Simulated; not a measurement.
## NaYS2 (R-3m): V_Na, q = 0

How does the lattice of NaYS2 (R-3m) respond to V_Na at charge 0, and which states lie at the filling edge? The model is a cell of 72 host atoms with 1 Na taken out.

Calculated with an electronic-structure code; plane-wave PAW DFT, PBEsol, PBE0 form with 0.19 exact exchange and HSE06; relaxation and single points of a defect supercell.

Report form: the programs' logs are mostly left out.

In doubt: the hybrid run may have settled on a false gap or state (steps 4, 5), so the values of those runs are not to be relied on; a hybrid run on one k-point (steps 4, 5), which bears on gaps, levels and energies.

**1. The structure**

The cell holds 71 atoms: 17 Na, 18 Y and 36 S. Its edges and angles: a = 11.911 Å, b = 11.911 Å, c = 14.058 Å, α = 73.6°, β = 73.6°, γ = 60.0°. It derives from NaYS2 (space group R-3m). Nearest the centre at fractional (0.667, 0.333, 0.500): S40 at 2.92 Å, S35 at 2.92 Å, S56 at 2.92 Å, S51 at 2.92 Å, S27 at 2.92 Å, S63 at 2.92 Å, Na53 at 3.97 Å, Na13 at 3.97 Å.

As a file:

```xyz
71
Lattice="-5.9556 10.3155 0.0000 -11.9113 0.0000 0.0000 -3.9704 2.2923 13.2890" Properties=species:S:1:pos:R:3 pbc="T T T"
Na    0.0000    0.0000    0.0000
Y    -3.9705    2.2924    3.3222
S    -5.9556    3.4385    4.8284
S    -1.9852    1.1461    1.8161
Na   -1.9852    1.1462    6.6445
Y    -5.9557    3.4385    9.9667
S    -7.9408    4.5846   11.4729
S    -3.9704    2.2923    8.4606
Na   -3.9704    0.0000    0.0000
Y    -7.9409    2.2924    3.3222
S    -9.9260    3.4385    4.8284
S    -5.9557    1.1461    1.8161
Na   -5.9556    1.1462    6.6445
Y    -9.9261    3.4385    9.9667
S   -11.9112    4.5846   11.4729
S    -7.9409    2.2923    8.4606
Na   -7.9409    0.0000    0.0000
Y   -11.9113    2.2924    3.3222
S   -13.8965    3.4385    4.8284
S    -9.9261    1.1461    1.8161
Na   -9.9261    1.1462    6.6445
Y   -13.8965    3.4385    9.9667
S   -15.8817    4.5846   11.4729
S   -11.9113    2.2923    8.4606
Na   -1.9852    3.4385    0.0000
Y    -5.9557    5.7308    3.3222
S    -7.9408    6.8769    4.8284
S    -3.9704    4.5847    1.8161
Na   -3.9704    4.5846    6.6445
Y    -7.9409    6.8770    9.9667
S    -9.9260    8.0231   11.4729
S    -5.9556    5.7309    8.4606
Na   -5.9556    3.4385    0.0000
Y    -9.9261    5.7308    3.3222
S   -11.9112    6.8769    4.8284
S    -7.9409    4.5847    1.8161
Na   -7.9408    4.5846    6.6445
Y   -11.9113    6.8770    9.9667
S   -13.8964    8.0231   11.4729
S    -9.9262    5.7309    8.4606
Na   -9.9261    3.4385    0.0000
Y   -13.8965    5.7308    3.3222
S   -15.8817    6.8769    4.8284
S   -11.9113    4.5847    1.8161
Na  -11.9113    4.5846    6.6445
Y   -15.8817    6.8770    9.9667
S   -17.8669    8.0231   11.4729
S   -13.8965    5.7309    8.4606
Na   -3.9704    6.8770    0.0000
Y    -7.9409    9.1693    3.3222
S    -9.9261   10.3155    4.8284
S    -5.9556    8.0232    1.8161
Na   -5.9557    8.0232    6.6445
Y    -9.9261   10.3154    9.9667
S   -11.9113   11.4617   11.4729
S    -7.9408    9.1693    8.4606
Na   -7.9408    6.8770    0.0000
Y   -11.9113    9.1693    3.3222
S   -13.8965   10.3155    4.8284
S    -9.9261    8.0232    1.8161
Y   -13.8965   10.3154    9.9667
S   -15.8817   11.4617   11.4729
S   -11.9113    9.1693    8.4606
Na  -11.9113    6.8770    0.0000
Y   -15.8817    9.1693    3.3222
S   -17.8670   10.3155    4.8284
S   -13.8965    8.0232    1.8161
Na  -13.8966    8.0232    6.6445
Y   -17.8669   10.3154    9.9667
S   -19.8522   11.4617   11.4729
S   -15.8817    9.1693    8.4606
```

Known beforehand: the electronic dielectric constant, (5.77, 5.77, 4.39), and the static one, (16.22, 16.22, 9.61), computed on the host (DFPT, PBEsol).

The cell's shortest repeat is 11.9 Å.

The total moment is held at 1 μB.

**2. Geometry, PBEsol**

Each atom starts 0.03 Å or so off its site in a random direction: a symmetric start keeps its symmetry, and would miss off-centre moves and Jahn–Teller distortions. Forces are taken at the zone centre alone. The electron count is odd, so at least one spin is unpaired; this run locks the moment at 1 μB.

q0_M1.relax/input.yaml reads:

```yaml
crystal:
  lattice:
    - [-1.9852149, 3.43849307, -1.0e-08]
    - [-3.97042979, 0.0, 0.0]
    - [-1.9852149, 1.14616437, 6.64449113]
  atoms:
    - { symbol: Na, position: [0.0, 0.0, 0.0] }
    - { symbol: "Y", position: [0.5, 0.5, 0.5] }
    - { symbol: S, position: [0.757772, 0.757772, 0.726684] }
    - { symbol: S, position: [0.242228, 0.242228, 0.273316] }
  supercell: [3, 3, 2]
  defects: [{ vacancy: 60 }]
basis:
  ecutwfc: 420
  xc_grid: 2
hamiltonian:
  xc: pbesol
kpoints:
  mp_grid: { grid: [1, 1, 1] }
magnetization:
  spin_polarized: true
  initial_magnetization: 1
  spin_locking: { lock_magnetization: hard }
scf:
  occupations: { method: fixed }
  max_iter: 100
output:
  forces: true
  charged_corrections:
    epsilon: [5.77, 5.77, 4.39]
    static_epsilon: [16.22, 16.22, 9.61]
    defect_position: [0.666667, 0.333333, 0.5]
relax:
  f_tol: 0.02
  max_steps: 60
  random_displacement: { amplitude: 0.03, seed: 7634 }
checkpoint:
  write: "../q0_M1.relax.run"
  compress: false
  write_wavefunctions: true
  write_every: 100000
```

On the command line:

```
> dft run input.yaml --threads 32 --pin off --max-ram 131891MiB --backend cuda --events-out ev --progress --plain --runs-dir out
```

Wall time 6 s (1 × NVIDIA GB200 with 32 threads of Arm Neoverse V2, shared host); peak memory 1.9 GiB; 22 s of CPU time.

Relaxation path:

| step | energy less that of the first step (eV) | largest force component (eV/Å) |
| --- | --- | --- |
| 1 | 0.0000 | 0.6676 |
| 2 | 0.4558 | 1.0910 |
| 3 | -0.4017 | 0.1217 |
| 4 | -0.4246 | 0.0364 |
| 5 | -0.4270 | 0.0057 |

Relaxation step 2 was tried and not accepted.

The atoms that moved most (Å, from the sites as typed, ahead of the random displacement, the mean shift of all atoms taken out):

| atom | dx | dy | dz | length |
| --- | --- | --- | --- | --- |
| S27 | 0.037 | -0.021 | -0.058 | 0.072 |
| S63 | -0.037 | 0.020 | 0.058 | 0.072 |
| S35 | -0.033 | -0.022 | -0.059 | 0.071 |
| S51 | 0.003 | 0.039 | -0.059 | 0.071 |
| S56 | 0.033 | 0.022 | 0.059 | 0.071 |
| S40 | -0.003 | -0.039 | 0.059 | 0.071 |
| Na68 | 0.057 | -0.001 | 0.000 | 0.057 |
| Na13 | 0.029 | -0.049 | 0.001 | 0.056 |

The largest force component ends at 0.0057 eV/Å, within the tolerance of 0.02 eV/Å. The energy fell by 0.43 eV, counted from the randomly displaced start.

Neighbours of the ideal centre at the end:

| atom | distance (Å) |
| --- | --- |
| S35 | 2.989 |
| S27 | 2.991 |
| S51 | 2.992 |
| S40 | 2.992 |
| S56 | 2.995 |
| S63 | 2.996 |
| Na37 | 3.913 |
| Na45 | 3.914 |
| Na68 | 3.914 |
| Na53 | 3.914 |
| Na13 | 3.916 |
| Na5 | 3.916 |

**3. Single point on the relaxed structure**

This run also reports how far each state near the gap is spread, and the spin density at the nuclei.

q0_M1.semi/input.yaml reads:

```yaml
crystal:
  checkpoint: "../q0_M1.relax.run"
  host: checkpoint
basis:
  ecutwfc: 420
  xc_grid: 2
hamiltonian:
  xc: pbesol
kpoints:
  mp_grid: { grid: [1, 1, 1] }
magnetization:
  spin_polarized: true
  initial_magnetization: 1
  spin_locking: { lock_magnetization: hard }
scf:
  occupations: { method: fixed }
  max_iter: 100
output:
  forces: true
  charged_corrections:
    epsilon: [5.77, 5.77, 4.39]
    static_epsilon: [16.22, 16.22, 9.61]
    defect_position: [0.666667, 0.333333, 0.5]
  eigenvalues: true
  eigenstates: { localisation: true }
  efg: {}
checkpoint:
  read: "../q0_M1.relax.run"
  write: "../q0_M1.semi.run"
  compress: false
  write_wavefunctions: false
  write_every: 100000
```

Wall time 4.3 s (1 × NVIDIA GB200 with 32 threads); peak memory 1.9 GiB; 45 s of CPU time.

From eigenstates.tsv, first k-point; energies on the run's zero. The participation number counts the atoms that a state is spread over, of 71; bands count from 0.

| spin | band | energy (eV) | occupation | participation | largest share on | share |
| --- | --- | --- | --- | --- | --- | --- |
| down | 277 | 4.883 | 1.00 | 21.7 | S56 | 0.09 |
| down | 278 | 4.911 | 1.00 | 23.9 | S27 | 0.11 |
| down | 279 | 5.261 | 1.00 | 42.3 | S28 | 0.03 |
| down | 280 | 5.324 | 1.00 | 40.9 | S27 | 0.04 |
| down | 281 | 5.325 | 1.00 | 41.0 | S56 | 0.04 |
| down | 282 | 5.416 | 1.00 | 41.2 | S27 | 0.03 |
| down | 283 | 5.417 | 0.00 | 41.2 | S35 | 0.03 |
| down | 284 | 7.875 | 0.00 | 38.5 | Y18 | 0.06 |
| down | 285 | 7.890 | 0.00 | 38.1 | Y18 | 0.06 |
| down | 286 | 7.918 | 0.00 | 38.5 | Y30 | 0.05 |
| down | 287 | 7.944 | 0.00 | 39.3 | Y30 | 0.05 |
| up | 278 | 4.896 | 1.00 | 24.4 | S27 | 0.11 |
| up | 279 | 5.249 | 1.00 | 42.3 | S28 | 0.03 |
| up | 280 | 5.274 | 1.00 | 41.2 | S56 | 0.04 |
| up | 281 | 5.312 | 1.00 | 41.0 | S27 | 0.04 |
| up | 282 | 5.366 | 1.00 | 41.2 | S56 | 0.03 |
| up | 283 | 5.404 | 1.00 | 41.2 | S27 | 0.03 |
| up | 284 | 7.874 | 0.00 | 38.4 | Y18 | 0.06 |
| up | 285 | 7.888 | 0.00 | 38.1 | Y18 | 0.06 |
| up | 286 | 7.916 | 0.00 | 38.5 | Y30 | 0.05 |
| up | 287 | 7.942 | 0.00 | 39.3 | Y30 | 0.05 |
| up | 288 | 8.041 | 0.00 | 31.1 | Y10 | 0.06 |

Under PBEsol at the zone centre alone, the highest filled state is spin down, spread over 41 of 71 atoms, and the lowest empty one, 0.00 eV above it, is spin down, spread over 41 of 71 atoms.

The largest moments in the atoms' spheres: S35 0.03, S56 0.03, S62 0.03, S28 0.03, S51 0.03, S40 0.03 μB.

Isotropic hyperfine couplings from the contact spin densities (Fermi contact term with core polarisation, no dipolar part), the largest:

| atom | isotope | distance from the centre (Å) | contact spin density (e/Å³) | A (MHz) |
| --- | --- | --- | --- | --- |
| Y42 | 89Y | 5.67 | -0.0283 | 0.9 |
| Y69 | 89Y | 5.68 | -0.0283 | 0.9 |
| Y2 | 89Y | 5.67 | -0.0281 | 0.9 |
| Y14 | 89Y | 5.67 | -0.0280 | 0.9 |
| Y58 | 89Y | 4.00 | -0.0274 | 0.9 |
| Y30 | 89Y | 4.00 | -0.0274 | 0.9 |
| Y26 | 89Y | 5.67 | -0.0269 | 0.9 |
| Y61 | 89Y | 5.68 | -0.0269 | 0.9 |
| Y34 | 89Y | 4.00 | -0.0260 | 0.8 |
| Y54 | 89Y | 4.00 | -0.0260 | 0.8 |

**4. Single point on the relaxed structure, PBE0 form with 0.19 exact exchange**

Exact exchange opens the gap and lessens the self-interaction that spreads bound carriers; this run is a single point, since a relaxation would cost many times more. This run also reports how far each state near the gap is spread, and the spin density at the nuclei.

q0_M1.hyb/input.yaml, as its differences from q0_M1.semi/input.yaml of step 3:

```diff
@@ -7,3 +7,3 @@
 hamiltonian:
-  xc: pbesol
+  xc: { preset: pbe0, exx: 0.19 }
 kpoints:
@@ -28,3 +28,3 @@
   read: "../q0_M1.relax.run"
-  write: "../q0_M1.semi.run"
+  write: "../q0_M1.hyb.run"
   compress: false
```

Wall time 75 s (1 × NVIDIA GB200 with 32 threads); peak memory 2.9 GiB.

Under PBE0 form with 0.19 exact exchange at the zone centre alone the largest force component on this structure is 0.15 eV/Å, so it isn't at rest in these settings.

Under PBE0 form with 0.19 exact exchange at the zone centre alone, the highest filled state is spin down, spread over 41 of 71 atoms, and the lowest empty one, 0.54 eV above it, is spin down, spread over 41 of 71 atoms.

The largest moments in the atoms' spheres: S35 0.03, S56 0.03, S28 0.03, S62 0.03, S51 0.03, S40 0.03 μB.

Contact couplings A = (2/3) μ0 ge μB gN μN ρs / (2S h), for each element's most abundant magnetic isotope:

| atom | isotope | distance from the centre (Å) | contact spin density (e/Å³) | A (MHz) |
| --- | --- | --- | --- | --- |
| Y42 | 89Y | 5.67 | -0.0457 | 1.5 |
| Y69 | 89Y | 5.68 | -0.0456 | 1.5 |
| Y2 | 89Y | 5.67 | -0.0450 | 1.5 |
| Y14 | 89Y | 5.67 | -0.0449 | 1.5 |
| Y58 | 89Y | 4.00 | -0.0436 | 1.4 |

**5. Single point, HSE06**

Exact exchange opens the gap and lessens the self-interaction that spreads bound carriers; this run is a single point, since a relaxation would cost many times more.

q0_M1.hyb2/input.yaml, as its differences from q0_M1.hyb/input.yaml of step 4:

```diff
@@ -7,3 +7,3 @@
 hamiltonian:
-  xc: { preset: pbe0, exx: 0.19 }
+  xc: hse06
 kpoints:
@@ -24,7 +24,5 @@
   eigenvalues: true
-  eigenstates: { localisation: true }
-  efg: {}
 checkpoint:
   read: "../q0_M1.relax.run"
-  write: "../q0_M1.hyb.run"
+  write: "../q0_M1.hyb2.run"
   compress: false
```

Elapsed: 17 s, on 1 × NVIDIA GB200 with 32 threads; peak memory 2.2 GiB.

Under HSE06 at the zone centre alone the largest force component on this structure is 0.13 eV/Å, so it isn't at rest in these settings. Filled and empty levels lie 0.15 eV apart, against 0.00 eV under PBEsol at the same k-points.

The largest moments in the atoms' spheres: S35 0.03, S56 0.03, S51 0.03, S28 0.03, S62 0.03, S40 0.03 μB.

**6. Outcome**

| Property | Result |
| --- | --- |
| charge | 0 |
| total moment | 1.00 μB, locked in the input |
| energy gained in the first finished relaxation of this state as set up | 0.43 eV, from the randomly displaced start |
| largest displacement from the ideal sites (PBEsol) | 0.07 Å |
| atoms nearest to the centre (PBEsol) | S 2.99, S 2.99, S 2.99, S 2.99, S 2.99, S 3.00 Å |
| highest filled state at the first k-point (PBEsol, zone centre alone) | spin down, spread over 41 of 71 atoms |
| lowest empty state at the first k-point (PBEsol, zone centre alone) | 0.00 eV above it, spin down, spread over 41 of 71 atoms |
| largest moment in an atom's sphere (PBEsol, zone centre alone) | 0.03 μB on S35, 3.0 Å from the centre; 5 others come within a tenth of that |
| highest filled state at the first k-point (PBE0 form with 0.19 exact exchange, zone centre alone) | spin down, spread over 41 of 71 atoms |
| lowest empty state at the first k-point (PBE0 form with 0.19 exact exchange, zone centre alone) | 0.54 eV above it, spin down, spread over 41 of 71 atoms |
| largest moment in an atom's sphere (PBE0 form with 0.19 exact exchange, zone centre alone) | 0.03 μB on S35, 3.0 Å from the centre; 5 others come within a tenth of that |
| largest moment in an atom's sphere (HSE06, zone centre alone) | 0.03 μB on S35, 3.0 Å from the centre; 5 others come within a tenth of that |

**Reading.** At charge 0 the cell relaxes by 0.43 eV from its start (a figure that depends in part on that start) in its first finished relaxation; after the last one (PBEsol) atoms stand up to 0.07 Å from the ideal sites; at the first k-point (PBEsol, zone centre alone) the highest filled state is spread over 41 of 71 atoms and the lowest empty one lies 0.00 eV above it. The energy fell by 0.427 eV from the randomly displaced start; against the sites as typed, S27 ends farthest off, by 0.07 Å, once the mean shift is taken out. Under PBEsol the spin or a carrier reads as spread out; as far as it is, those hyperfine couplings shrink as the cell grows and aren't those of a centre alone. Under PBE0 form with 0.19 exact exchange at the zone centre alone the largest force component on this structure is 0.15 eV/Å, so it isn't at rest in these settings. Under PBE0 form with 0.19 exact exchange the spin or a carrier reads as spread out; as far as it is, those hyperfine couplings shrink as the cell grows and aren't those of a centre alone. Keep in mind (PBEsol results): sampling at the zone centre alone can move energies of charged and open-shell states by tenths of an eV or more in cells of this size; PBEsol makes the gap too small and tends to spread out bound carriers.

[Logs are printed without paths, hosts, clocks, repeated set-up lines and the standing remarks that a program may print on its own settings, such as how far it seeks lower states.]

[Hosts, paths, dates, database ids (printed as entryN), source tags and the programs' standing remarks are cut or masked in the printed files.]

[A defect's name tells the site on which it was built; relaxed atoms can leave that site.]

[For some hosts the program warned that the k-mesh of the response run may be too coarse for force constants and the static dielectric constant; such warnings are not shown here.]
